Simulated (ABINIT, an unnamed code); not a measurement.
# Excitons of CsHgF3 (Pm-3m): kernels and approximations, part 3 of 3

Wanted: excitons and ε₂ of CsHgF3 (Pm-3m), with cost.

ABINIT 10.8.3 and the unnamed code; LDA and many-body steps on it, plane waves. Known limits of the many-body steps: not at the basis limit; d shell near the gap, gap tends to lie low; no spin-orbit coupling; coarse k mesh; bindings not settled in the k mesh.

So far. Step 12 (Empty states on the mesh, 4×4×4 mesh, 42 bands): On this mesh the gap is 0.697 eV.

### 14. First band above the last

Level of this step: Bethe-Salpeter equation on LDA with a scissors shift, plane waves, norm-conserving pseudopotentials (ABINIT).

run.abi

```
acell 3*1.0 Angstrom
rprim 
  4.570000000000 0.000000000000 0.000000000000
  0.000000000000 4.570000000000 0.000000000000
  0.000000000000 0.000000000000 4.570000000000
ntypat 3
znucl 55 80 9
natom 5
typat 1 2 3 3 3
xred 
  0.000000000000 0.000000000000 0.000000000000
  0.500000000000 0.500000000000 0.500000000000
  0.000000000000 0.500000000000 0.500000000000
  0.500000000000 0.000000000000 0.500000000000
  0.500000000000 0.500000000000 0.000000000000
pp_dirpath "pseudos"
pseudos "Cs.upf, Hg.upf, F.upf"
ecut 36
ngkpt 2 2 2
nshiftk 1
shiftk 0 0 0
kptopt 1
chksymbreak 0
istwfk *1
occopt 1
irdwfk 1
optdriver 99
bs_calctype 1
mbpt_sciss 2.124 eV
bs_loband 28
nband 27
bs_exchange_term 1
bs_coulomb_term 11
bs_coupling 0
bs_algorithm 1
bs_freq_mesh 0 8 0.05 eV
zcut 0.15 eV
ecuteps 3.6
ecutwfn 18
inclvkb 2
irdscr 1
indata_prefix "in"
outdata_prefix "out"
tmpdata_prefix "tmp"
```

Started as:

```bash
$ OMP_NUM_THREADS=1 mpirun -n 4 abinit run.abi > log
```

Numbers of over 12 decimals in the logs are rounded to 6 here.

Output:

```text
.Version 10.8.3 of ABINIT. v10.8.2 released Aug 2026.

 Symmetries : space group Pm -3 m (#221); Bravais cP (primitive cubic)
================================================================================
 Values of the parameters that define the memory need of the present run
     intxc =       0    ionmov =       0      iscf =       7    lmnmax =       8
     lnmax =       8     mgfft =      36  mpssoang =       4    mqgrid =    3001
     natom =       5  nloc_mem =       1    nspden =       1   nspinor =       1
    nsppol =       1      nsym =      48    n1xccc =    2501    ntypat =       3
    occopt =       1   xclevel =       1
-    mband =          27        mffmem =           1         mkmem =           1
       mpw =        2373          nfft =       46656          nkpt =           4
================================================================================
  Rough estimation (10% accuracy) of disk space for files :
================================================================================

--------------------------------------------------------------------------------
------------- Echo of variables that govern the present computation ------------
--------------------------------------------------------------------------------
 -outvars: echo values of preprocessed input variables --------
            acell      1.8897261259E+00  1.8897261259E+00  1.8897261259E+00 Bohr

     bs_algorithm           1
     bs_freq_mesh      0.00000000E+00  2.93994577E-01  1.83746611E-03 Hartree
        bs_loband          28
      chksymbreak           0
             ecut      1.80000000E+01 Hartree
          ecuteps      3.60000000E+00 Hartree
          ecutwfn      1.80000000E+01 Hartree
-          fftalg         312
           irdscr           1
[...]
Together with 48 symmetry operations and time-reversal symmetry
 yields     8 points in the full Brillouin Zone.

 vcoul_init : cutoff-mode = AUXILIARY_FUNCTION
 q-points for optical limit:   1
     1)      0.000010    0.000020    0.000030
 setmesh: FFT mesh size selected  =    24x   24x   24
          total number of points  =        13824

 ==== Fundamental parameters for the solution of the Bethe-Salpeter equation: ====
 Algorithm: Direct diagonalization.
 Dimension of the v, W matrices,  npweps  = 203
 Cutoff for the wavefunctions,    npwwfn  = 2373
 Number of k-points in the IBZ,   nkibz   = 4
 Highest empty band included,     nband   = 27
 === Spin UP ===
 Number of resonant transitions          0
 Lowest occupied state                   28
 Highest occupied state                  25
 Lowest unoccupied state                 26
 Highest unoccupied state                27
 Minimum frequency [eV]           Emin    =   0.00
 Maximum frequency [eV]           Emax    =   8.00
 Frequency step [eV]              dE      =   0.05
 Lorentzian broadening [eV]       eta     =   0.15
 RPA L0 with KS energies and KS wavefunctions
 Scissors operator energy [eV] =          2.12
 Local fields effects (v term) included
 Excitonic effects (W term) included
 Full W_GG' included
 W is read from an external SCR file
 Resonant-only calculation (Hermitian case)

 Calculating epsilon_Macro(q-->0,w), along the following directions:
 q = (  1.374470  0.000000  0.000000) [r.l.u.]
 q = (  0.000000  1.374470  0.000000) [r.l.u.]
 q = (  0.000000  0.000000  1.374470) [r.l.u.]
 q = (  1.374470  0.000000  0.000000) [r.l.u.]
 q = (  0.000000  1.374470  0.000000) [r.l.u.]
 q = (  0.000000  0.000000  1.374470) [r.l.u.]
 Number of electrons calculated from density =   49.9415; Expected =   50.0000
 average of density, n =  0.077538
 r_s =    1.4548
 omega_plasma =   26.8605 [eV]

. Writing resonant excitonic Hamiltonian on file out_BSR; file size=   0.00 [Gb].

--- !ERROR
message: |
    Wrong number of transitions: my_hsize= 0

--- !ERROR
message: |
    Wrong number of transitions: my_hsize= 0

--- from the log ---
Wrong number of transitions: my_hsize= 0
```

The run stopped with an error.

The program's words: Wrong number of transitions: my_hsize= 0

The fault put into this input: a window without a filled band.

### 15. The runs together

```csv
run,mesh,transitions,broadening (eV),direct gap (eV),lowest state (eV),binding (eV),mesh cell's term (eV),tallest peak (eV),height
excitons,2×2×2,224,0.15,4.706,3.465,1.241,1.345,3.50,6.09
triplet (no exchange term),2×2×2,128,0.15,4.706,3.442,1.264,1.345,-,-
beyond Tamm-Dancoff,2×2×2,128,0.15,4.706,3.470,1.236,1.345,3.45,6.11
model screening,2×2×2,224,0.15,4.706,-,-,1.325,3.50,6.39
"denser, shifted k mesh (4×4×4)",4×4×4,1792,0.15,4.888,-,-,0.663,5.10,5.38
"denser, shifted k mesh (4×4×4)",4×4×4,1792,0.15,4.888,-,-,0.663,5.10,5.38
```

### 16. What came out

```
excitons                       : lowest state 3.465 eV (not settled in the k mesh)
triplet (no exchange term)     : lowest state 3.442 eV (not settled in the k mesh)
beyond Tamm-Dancoff            : lowest state 3.470 eV (not settled in the k mesh)
model screening                : tallest peak 3.5 eV
denser, shifted k mesh (4×4×4) : tallest peak 5.1 eV
denser, shifted k mesh (4×4×4) : tallest peak 5.1 eV
```

On the 2×2×2 mesh the lowest exciton lies at 3.465 eV, 1.241 eV below the direct gap; one cell of the mesh carries a screened Coulomb term of 1.34 eV, so this binding is not shown settled. The rigid shift leaves the direct gap −0.62 eV from the G0W0 value, so all exciton energies with it are off by about as much; bindings are little touched. Triplet (no exchange term), against «excitons (2×2×2)»: the lowest state moves by −0.023 eV (keys changed: bs_loband, bs_exchange_term and bs_freq_mesh). Triplets are dark. Beyond Tamm-Dancoff, against «excitons (2×2×2)»: the lowest state stays within 0.01 eV (keys changed: bs_loband, bs_coupling and bs_freq_mesh). Model screening, against «excitons (2×2×2)»: the tallest peak stays (keys changed: bs_coulomb_term, bs_algorithm, irdscr, mdf_epsinf, irdden, bs_haydock_niter and bs_haydock_tol). Denser, shifted k mesh (4×4×4), against «model screening (2×2×2)»: the tallest peak goes from 3.50 eV to 5.10 eV (keys changed: ngkpt, shiftk, kptopt and ecuteps). Denser, shifted k mesh (4×4×4), against «denser, shifted k mesh (4×4×4)»: the tallest peak stays. For «beyond Tamm-Dancoff» the program prints the energy to 0.01 eV alone, so further digits and smaller shifts mean nothing. A rigid shift treats all transitions alike. In the G0W0 table the openings from the upper filled bands to the empty bands at the same k run from +2.12 to +2.94 eV (median +2.52), where the shift is +2.12 eV, so peaks stand off by such differences. Lines within a few meV of each other can be one level split by numerical noise, or distinct levels. Screening is static and electronic alone, and only transitions inside the band window count. The 2×2×2 mesh is coarse for this cell, which bears on the long-range parts of exchange and screening. A d shell, filled or nearly so, lies near the gap. One-shot GW converges very slowly in bands there, not always from below, and on a semilocal start the gap tends to come out low; starts rich in exact exchange can overshoot instead. The many-body steps are scalar-relativistic: spin-orbit coupling is not in them.

[Paths, hosts, dates, memory and timing lines, banners, echoed tables and standing remarks are left out of the program output.]

[Logs are printed without paths, hosts, clocks, repeated set-up lines and the standing remarks that a program may print on its own settings, such as how far it seeks lower states.]

[Runs of the session that timed out or met a known fault of the program may be left out.]

[Hosts, paths, dates, database ids (printed as entryN), source tags and the programs' standing remarks are cut or masked in the printed files.]

[G0W0 gaps are taken among the corrected bands and points alone; a level outside them can change the order at an edge.]

[Where the unnamed code stands beside ABINIT at settings called matched, ABINIT's density can come from a denser mesh and the files from another edition; pairs whose starting gaps differed by over 0.03 eV were left out, so agreement reads better than it is.]
